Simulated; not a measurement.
# Preparing AlPO4 (P3_121) as a host crystal, part 3 of 3

Aim: the runs on the perfect crystal AlPO4 (P3_121) that a defect calculation needs first.

Plane-wave PAW DFT, LDA; single point of the host's primitive cell on a dense mesh (the session's first sound run).

So far: Set-up; Primitive cell on a dense mesh; Self-consistent run; Defect free supercell relaxed from its symmetric sites.

**5. Defect free supercell relaxed from displaced atoms**

This step: plane-wave PAW DFT, LDA; relaxation of the defect-free supercell from random displacements, a test of the host's stability.

File pristine.rattled/input.yaml:

```yaml
crystal:
  lattice:
    - [14.6565199487, 8.56e-08, 0.0]
    - [-7.3282600485, 12.6929185639, 0.0]
    - [0.0, 0.0, 10.8476366145]
  atoms:
    - { symbol: Al, position: [0.1538190875, 0.0, 0.3333333333] }
    - { symbol: Al, position: [0.0, 0.1538190875, 0.6666666667] }
    - { symbol: Al, position: [0.1795142458, 0.1795142458, 0.0] }
    - { symbol: P, position: [0.153520982, 0.0, 0.8333333333] }
    - { symbol: P, position: [0.0, 0.153520982, 0.1666666667] }
    - { symbol: P, position: [0.1798123513, 0.1798123513, 0.5] }
    - { symbol: O, position: [0.0887735208, 0.136985227, 0.1197085146] }
    - { symbol: O, position: [0.1963481064, 0.2851216272, 0.4530418479] }
    - { symbol: O, position: [0.0482117061, 0.2445598125, 0.7863751813] }
    - { symbol: O, position: [0.2851216272, 0.1963481064, 0.5469581521] }
    - { symbol: O, position: [0.2445598125, 0.0482117061, 0.2136248187] }
    - { symbol: O, position: [0.136985227, 0.0887735208, 0.8802914854] }
    - { symbol: O, position: [0.1383307033, 0.10035104, 0.3942738334] }
    - { symbol: O, position: [0.2329822934, 0.0379796633, 0.7276071667] }
    - { symbol: O, position: [0.29535367, 0.19500263, 0.0609405] }
    - { symbol: O, position: [0.0379796633, 0.2329822934, 0.2723928333] }
    - { symbol: O, position: [0.19500263, 0.29535367, 0.9390595] }
    - { symbol: O, position: [0.10035104, 0.1383307033, 0.6057261666] }
    - { symbol: Al, position: [0.1538190875, 0.3333333333, 0.3333333333] }
    - { symbol: Al, position: [0.0, 0.4871524208, 0.6666666667] }
    - { symbol: Al, position: [0.1795142458, 0.5128475792, 0.0] }
    - { symbol: P, position: [0.153520982, 0.3333333333, 0.8333333333] }
    - { symbol: P, position: [0.0, 0.4868543154, 0.1666666667] }
    - { symbol: P, position: [0.1798123513, 0.5131456846, 0.5] }
    - { symbol: O, position: [0.0887735208, 0.4703185603, 0.1197085146] }
    - { symbol: O, position: [0.1963481064, 0.6184549605, 0.4530418479] }
    - { symbol: O, position: [0.0482117061, 0.5778931458, 0.7863751813] }
    - { symbol: O, position: [0.2851216272, 0.5296814397, 0.5469581521] }
    - { symbol: O, position: [0.2445598125, 0.3815450395, 0.2136248187] }
    - { symbol: O, position: [0.136985227, 0.4221068542, 0.8802914854] }
[... 126 atom lines left out ...]
    - { symbol: O, position: [0.80499737, 0.7670177066, 0.3942738334] }
    - { symbol: O, position: [0.89964896, 0.70464633, 0.7276071667] }
    - { symbol: O, position: [0.9620203367, 0.8616692967, 0.0609405] }
    - { symbol: O, position: [0.70464633, 0.89964896, 0.2723928333] }
    - { symbol: O, position: [0.8616692967, 0.9620203367, 0.9390595] }
    - { symbol: O, position: [0.7670177066, 0.80499737, 0.6057261666] }
basis:
  ecutwfc: 420
  xc_grid: 2
hamiltonian:
  xc: lda
kpoints:
  mp_grid: { grid: [1, 1, 1] }
scf:
  occupations: { method: fermi_dirac, width: 0.01 }
  max_iter: 80
output:
  forces: true
relax:
  f_tol: 0.01
  max_steps: 120
  random_displacement: { amplitude: 0.08, seed: 57 }
checkpoint:
  write: "../pristine.rattled.run"
  compress: false
  write_wavefunctions: false
  write_every: 100000
```

Run with:

```sh
$ dft run input.yaml --threads 4 --pin off --max-ram 7536MiB --backend cpu --events-out ev --progress --plain --runs-dir out
```

Numbers of over 12 decimals in the logs are rounded to 6 here.

Log:

```text
[...]
Crystal: 162 atoms, lattice volume = 2018.029 Å³
Basis set: ecut = 420 eV, 39535 PW (Γ), exchange–correlation on 200×200×150 points (8 copies of the dense FFT grid, shifted against one another)
Bands: 594, of which v1, the nominal top of the filled ones, is band 432 counted from 1 (431 counted from 0)
Symmetry: 1 space group operations
k-points: 1
[...]
SCF iter   1: F=—  HF=-93563.221720 eV  |F-HF|=—  |Δ(HF+E_count)|=         —  Δρ=1.34e-2  dr2=3.27e0  ethr=1.77e-3  ⟨swp⟩=7.0  Hψ=3119  notcnv=0  defer=123
[...]
SCF iter   8: F=-93562.232094 eV  HF=-93562.232094 eV  |F-HF|=1.28e-9  |Δ(HF+E_count)|=   1.57e-6  Δρ=5.58e-6  dr2=4.44e-7  ethr=2.89e-10  ⟨swp⟩=3.0  Hψ=2090  notcnv=0
SCF 1 converged in 8 iterations: F = -93562.232094 eV  dr2 = 4.44e-7
[...]
relax step   1: F+E_penalty+E_count = -93562.23209446 eV  Δ(F+E_penalty+E_count) = +0.000e0 eV  max|allowed force component| = 8.468e0 eV/Å  Δτ_max = 0.0000 Å  (8 SCF iters, dr2 threshold 2.50e-6 eV, accepted)
[... the SCF cycles and remarks between the steps are left out from here to the last step ...]
relax step   2: F+E_penalty+E_count = -93573.30413837 eV  Δ(F+E_penalty+E_count) = -1.107e1 eV  max|allowed force component| = 4.657e0 eV/Å  Δτ_max = 0.0625 Å  (7 SCF iters, dr2 threshold 1.00e-4 eV, accepted)
relax step   3: F+E_penalty+E_count = -93580.94573604 eV  Δ(F+E_penalty+E_count) = -7.642e0 eV  max|allowed force component| = 1.106e-1 eV/Å  Δτ_max = 0.0951 Å  (7 SCF iters, dr2 threshold 1.00e-4 eV, accepted)
relax step   4: F+E_penalty+E_count = -93580.98919567 eV  Δ(F+E_penalty+E_count) = -4.346e-2 eV  max|allowed force component| = 7.116e-3 eV/Å  Δτ_max = 0.0518 Å  (7 SCF iters, dr2 threshold 7.65e-7 eV, accepted)
[...]
SCF iter   3: F=-93580.989196 eV  HF=-93580.989196 eV  |F-HF|=1.94e-8  |Δ(HF+E_count)|=   5.54e-8  Δρ=1.64e-6  dr2=5.46e-8  ethr=1.16e-11  ⟨swp⟩=4.0  Hψ=1475  notcnv=0
SCF 5 converged in 3 iterations: F = -93580.989196 eV  dr2 = 5.46e-8
relax step   5: F+E_penalty+E_count = -93580.98919575 eV  Δ(F+E_penalty+E_count) = -7.938e-8 eV  max|allowed force component| = 7.104e-3 eV/Å  Δτ_max = 0.0000 Å  (3 SCF iters, accepted)
SCF converged after 3 iterations
Free energy (F): -93580.989196 eV
[...]
Internal energy: -93580.989196 eV  (E = F + TS)
E sigma→0 (E₀):  -93580.989196 eV
Fermi energy:    5.133348 eV
[...]
--- Forces (eV/Å), atoms counted from 1 ---
  atom   1  Al     0.00066721    -0.00026066    -0.00078909
  atom   2  Al     0.00052620     0.00115326    -0.00247322
  atom   3  Al    -0.00256284    -0.00085333     0.00239213
  atom   4  P      0.00256580     0.00277846     0.00170190
  atom   5  P     -0.00235726    -0.00205725    -0.00096701
  atom   6  P     -0.00033629    -0.00159389    -0.00259692
  atom   7  O      0.00024883    -0.00143393    -0.00013745
  atom   8  O      0.00137151     0.00451741    -0.00181548
  atom   9  O     -0.00321092     0.00374013    -0.00265093
  atom  10  O      0.00350938    -0.00100767    -0.00156002
  atom  11  O     -0.00116017    -0.00139466    -0.00234178
  atom  12  O      0.00145505    -0.00130516     0.00289002
  atom  13  O      0.00125518    -0.00129533    -0.00501582
  atom  14  O      0.00075942     0.00261985    -0.00213179
  atom  15  O      0.00025110     0.00253794     0.00042203
  atom  16  O     -0.00052630     0.00292397     0.00276922
  atom  17  O     -0.00454206    -0.00287434     0.00211773
  atom  18  O     -0.00020590     0.00195502    -0.00001106
  atom  19  Al     0.00013604    -0.00329817    -0.00212231
  atom  20  Al    -0.00002506     0.00152351    -0.00194699
  atom  21  Al     0.00116498     0.00069926    -0.00063869
  atom  22  P     -0.00034750    -0.00524470     0.00009410
  atom  23  P     -0.00022813    -0.00102978     0.00067609
  atom  24  P     -0.00094882    -0.00305558     0.00037889
  atom  25  O      0.00091178     0.00099346    -0.00120663
  atom  26  O      0.00027566    -0.00031766     0.00045367
  atom  27  O      0.00052735    -0.00105894     0.00055005
  atom  28  O      0.00219177     0.00103306     0.00218387
  atom  29  O     -0.00104024    -0.00025887    -0.00092610
  atom  30  O     -0.00207865     0.00282494     0.00040186
  atom  31  O      0.00085252    -0.00017500     0.00080616
  atom  32  O      0.00404146     0.00407740    -0.00102429
  atom  33  O     -0.00186533     0.00323942    -0.00033198
  atom  34  O      0.00097351     0.00188887     0.00485106
  atom  35  O      0.00081032     0.00088281     0.00112725
  atom  36  O      0.00558056    -0.00135016     0.00252915
  atom  37  Al    -0.00088538    -0.00407861     0.00166311
  atom  38  Al     0.00114145     0.00124958     0.00330619
  atom  39  Al    -0.00167302    -0.00050647     0.00199674
  atom  40  P     -0.00290853    -0.00111156    -0.00106209
[...]
atom 151  O     -0.00071955    -0.00038177     0.00228870
  atom 152  O     -0.00020629     0.00098894    -0.00141657
  atom 153  O     -0.00189072    -0.00132791    -0.00216367
  atom 154  O      0.00056130     0.00405633     0.00412695
  atom 155  O     -0.00042169    -0.00320261     0.00018901
  atom 156  O     -0.00230208     0.00017382     0.00240007
  atom 157  O      0.00217184    -0.00410112    -0.00285806
  atom 158  O     -0.00043809     0.00150285    -0.00148550
  atom 159  O     -0.00168699     0.00178860     0.00140360
  atom 160  O     -0.00037148    -0.00007306    -0.00096254
  atom 161  O      0.00267339    -0.00238189     0.00076170
  atom 162  O     -0.00104321    -0.00016788     0.00146122
  max |Σ_I F_I| component: 1.91e-5 eV/Å
--- Relaxed structure (5 steps of the walk, 5 accepted, 0 SCFs on fresh bases) ---
  F+E_penalty+E_count = -93580.98919575 eV   max|allowed force component| = 7.104e-3 eV/Å
  atoms:
    - { symbol: Al, position: [0.153591, -8.322129761739516e-5, 0.333636] }
    - { symbol: Al, position: [-0.000404, 0.153090, 0.667403] }
    - { symbol: Al, position: [0.179533, 0.179095, -0.000142] }
    - { symbol: P, position: [0.152537, -0.000683, 0.833316] }
    - { symbol: P, position: [0.000160, 0.153253, 0.166839] }
    - { symbol: P, position: [0.179464, 0.179552, 0.500601] }
    - { symbol: O, position: [0.089067, 0.136943, 0.119861] }
    - { symbol: O, position: [0.195805, 0.284872, 0.453936] }
    - { symbol: O, position: [0.047861, 0.243419, 0.787539] }
    - { symbol: O, position: [0.284750, 0.196171, 0.547765] }
    - { symbol: O, position: [0.244653, 0.047922, 0.214253] }
    - { symbol: O, position: [0.136302, 0.088347, 0.880071] }
    - { symbol: O, position: [0.138306, 0.100388, 0.394566] }
    - { symbol: O, position: [0.232146, 0.037061, 0.727730] }
    - { symbol: O, position: [0.295187, 0.193972, 0.060584] }
    - { symbol: O, position: [0.037961, 0.232669, 0.272594] }
    - { symbol: O, position: [0.195633, 0.295227, 0.939003] }
    - { symbol: O, position: [0.099813, 0.137596, 0.606102] }
    - { symbol: Al, position: [0.153598, 0.333081, 0.333856] }
    - { symbol: Al, position: [-0.000564, 0.486954, 0.666788] }
    - { symbol: Al, position: [0.179263, 0.512293, 0.000253] }
    - { symbol: P, position: [0.153213, 0.332694, 0.833720] }
    - { symbol: P, position: [-9.504688091685476e-5, 0.486647, 0.166862] }
    - { symbol: P, position: [0.179330, 0.513085, 0.499886] }
    - { symbol: O, position: [0.088795, 0.470179, 0.120211] }
    - { symbol: O, position: [0.195982, 0.618389, 0.452795] }
    - { symbol: O, position: [0.047859, 0.577551, 0.786622] }
    - { symbol: O, position: [0.284573, 0.529609, 0.547065] }
    - { symbol: O, position: [0.244503, 0.381163, 0.214329] }
    - { symbol: O, position: [0.136386, 0.421215, 0.880895] }
    - { symbol: O, position: [0.137968, 0.433520, 0.394251] }
    - { symbol: O, position: [0.232041, 0.370810, 0.727342] }
    - { symbol: O, position: [0.295048, 0.527522, 0.061042] }
    - { symbol: O, position: [0.037722, 0.566377, 0.272283] }
    - { symbol: O, position: [0.194733, 0.628060, 0.939104] }
    - { symbol: O, position: [0.099746, 0.471662, 0.605458] }
    - { symbol: Al, position: [0.153497, 0.666795, 0.333255] }
    - { symbol: Al, position: [-0.000838, 0.819759, 0.666706] }
    - { symbol: Al, position: [0.179056, 0.845829, 0.000364] }
    - { symbol: P, position: [0.153186, 0.666234, 0.833652] }
    - { symbol: P, position: [-0.000184, 0.819995, 0.167062] }
    - { symbol: P, position: [0.179251, 0.846228, 0.500377] }
    - { symbol: O, position: [0.088670, 0.803400, 0.120494] }
    - { symbol: O, position: [0.195708, 0.951557, 0.453606] }
    - { symbol: O, position: [0.047170, 0.910692, 0.786270] }
    - { symbol: O, position: [0.284565, 0.862748, 0.547271] }
    - { symbol: O, position: [0.244315, 0.715181, 0.213686] }
    - { symbol: O, position: [0.136599, 0.754889, 0.880915] }
    - { symbol: O, position: [0.137789, 0.766913, 0.394498] }
    - { symbol: O, position: [0.232629, 0.704463, 0.727908] }
    - { symbol: O, position: [0.295245, 0.861892, 0.060932] }
    - { symbol: O, position: [0.037731, 0.899863, 0.272348] }
    - { symbol: O, position: [0.193702, 0.961270, 0.939287] }
    - { symbol: O, position: [0.099787, 0.804568, 0.606089] }
    - { symbol: Al, position: [0.487167, -4.491022639731364e-5, 0.333410] }
    - { symbol: Al, position: [0.332718, 0.152948, 0.667073] }
    - { symbol: Al, position: [0.512989, 0.179219, 0.000627] }
    - { symbol: P, position: [0.486722, -0.000261, 0.833483] }
    - { symbol: P, position: [0.333280, 0.153109, 0.166832] }
    - { symbol: P, position: [0.512681, 0.179554, 0.500313] }
    - { symbol: O, position: [0.422230, 0.136638, 0.120364] }
    - { symbol: O, position: [0.528728, 0.284775, 0.453713] }
    - { symbol: O, position: [0.381102, 0.243210, 0.787268] }
    - { symbol: O, position: [0.618076, 0.196482, 0.547499] }
[...]
- { symbol: Al, position: [0.486813, 0.333121, 0.333503] }
    - { symbol: Al, position: [0.332527, 0.486700, 0.666632] }
    - { symbol: Al, position: [0.512273, 0.511941, 8.93536848871845e-5] }
    - { symbol: P, position: [0.486296, 0.332406, 0.833888] }
    - { symbol: P, position: [0.333151, 0.486358, 0.166976] }
    - { symbol: P, position: [0.512527, 0.512828, 0.500165] }
[...]
- { symbol: Al, position: [0.486840, 0.666494, 0.333603] }
    - { symbol: Al, position: [0.332903, 0.820344, 0.666974] }
    - { symbol: Al, position: [0.512638, 0.845831, 0.000206] }
    - { symbol: P, position: [0.486188, 0.665938, 0.833650] }
    - { symbol: P, position: [0.333183, 0.820432, 0.166735] }
    - { symbol: P, position: [0.512650, 0.846157, 0.500223] }
[...]
- { symbol: Al, position: [0.820658, -8.930104164559878e-5, 0.333437] }
    - { symbol: Al, position: [0.666345, 0.153525, 0.666706] }
    - { symbol: Al, position: [0.846259, 0.179085, 3.0473577374270303e-5] }
    - { symbol: P, position: [0.819744, -0.000701, 0.833538] }
    - { symbol: P, position: [0.666885, 0.153091, 0.166983] }
    - { symbol: P, position: [0.846545, 0.179736, 0.500383] }
[...]
- { symbol: Al, position: [0.820564, 0.333101, 0.333761] }
    - { symbol: Al, position: [0.665797, 0.486408, 0.667042] }
    - { symbol: Al, position: [0.845954, 0.512342, 0.000144] }
    - { symbol: P, position: [0.820009, 0.332834, 0.833534] }
    - { symbol: P, position: [0.666404, 0.486296, 0.166715] }
    - { symbol: P, position: [0.845611, 0.512664, 0.500239] }
[...]
- { symbol: Al, position: [0.819790, 0.666369, 0.333421] }
    - { symbol: Al, position: [0.665998, 0.819929, 0.666928] }
    - { symbol: Al, position: [0.845863, 0.845548, 0.000166] }
    - { symbol: P, position: [0.819626, 0.665947, 0.833549] }
    - { symbol: P, position: [0.666589, 0.819997, 0.166925] }
    - { symbol: P, position: [0.845719, 0.845885, 0.500094] }
    - { symbol: O, position: [0.755218, 0.803221, 0.119966] }
    - { symbol: O, position: [0.862605, 0.951392, 0.453407] }
    - { symbol: O, position: [0.714322, 0.910622, 0.786719] }
    - { symbol: O, position: [0.950933, 0.861940, 0.546712] }
    - { symbol: O, position: [0.911113, 0.714810, 0.214353] }
    - { symbol: O, position: [0.803171, 0.754783, 0.880464] }
    - { symbol: O, position: [0.803948, 0.766559, 0.394237] }
    - { symbol: O, position: [0.898963, 0.703838, 0.727693] }
    - { symbol: O, position: [0.961740, 0.860989, 0.060916] }
    - { symbol: O, position: [0.704768, 0.899730, 0.272369] }
    - { symbol: O, position: [0.861167, 0.961347, 0.939336] }
    - { symbol: O, position: [0.766386, 0.804504, 0.605942] }
```

Run time: 70 s. Hardware: 4 threads of Intel Xeon Platinum 8488C (Sapphire Rapids), shared host; peak memory 3.1 GiB; 4.4 min of CPU time.

Step by step:

```
step  energy less that of the first step (eV)  largest force component (eV/Å)
   1                                   0.0000                          8.4678
   2                                 -11.0720                          4.6569
   3                                 -18.7136                          0.1106
   4                                 -18.7571                          0.0071
   5                                 -18.7571                          0.0071
```

The atoms that moved most (Å, from the sites as typed, ahead of the random displacement, the mean shift of all atoms taken out):

```csv
atom,dx,dy,dz,length
O63,0.006,-0.012,0.007,0.015
O9,0.005,-0.009,0.010,0.015
O121,0.011,0.008,-0.002,0.014
O17,0.012,0.003,-0.003,0.013
O124,0.012,-0.003,0.003,0.013
O15,0.007,-0.008,-0.006,0.013
O53,-0.011,-0.005,0.000,0.012
O87,0.002,-0.010,-0.006,0.012
```

The relaxation ends 116 meV an atom lower than the displaced start, with a largest force component of 0.0071 eV/Å.

**6. What came out**

| Property | Result |
| --- | --- |
| supercell relaxed in its symmetry less the displaced and relaxed one | -0.001 eV |
| energy an atom at the zone centre alone less that on the dense mesh | 0.000 eV |

What this shows: Step 5: The energy fell by 18.757 eV from the randomly displaced start; against the sites as typed, O63 ends farthest off, by 0.02 Å, once the mean shift is taken out. The displaced cell ends within 0.01 eV of the symmetric one relaxed in its symmetry, so no lower structure shows in this supercell. All at zero temperature.

[Logs are printed without paths, hosts, clocks, repeated set-up lines and the standing remarks that a program may print on its own settings, such as how far it seeks lower states.]

[Hosts, paths, dates, database ids (printed as entryN), source tags and the programs' standing remarks are cut or masked in the printed files.]

[Runs of the host that timed out are not shown.]

[For some hosts the program warned that the k-mesh of the response run may be too coarse for force constants and the static dielectric constant; such warnings are not always shown.]
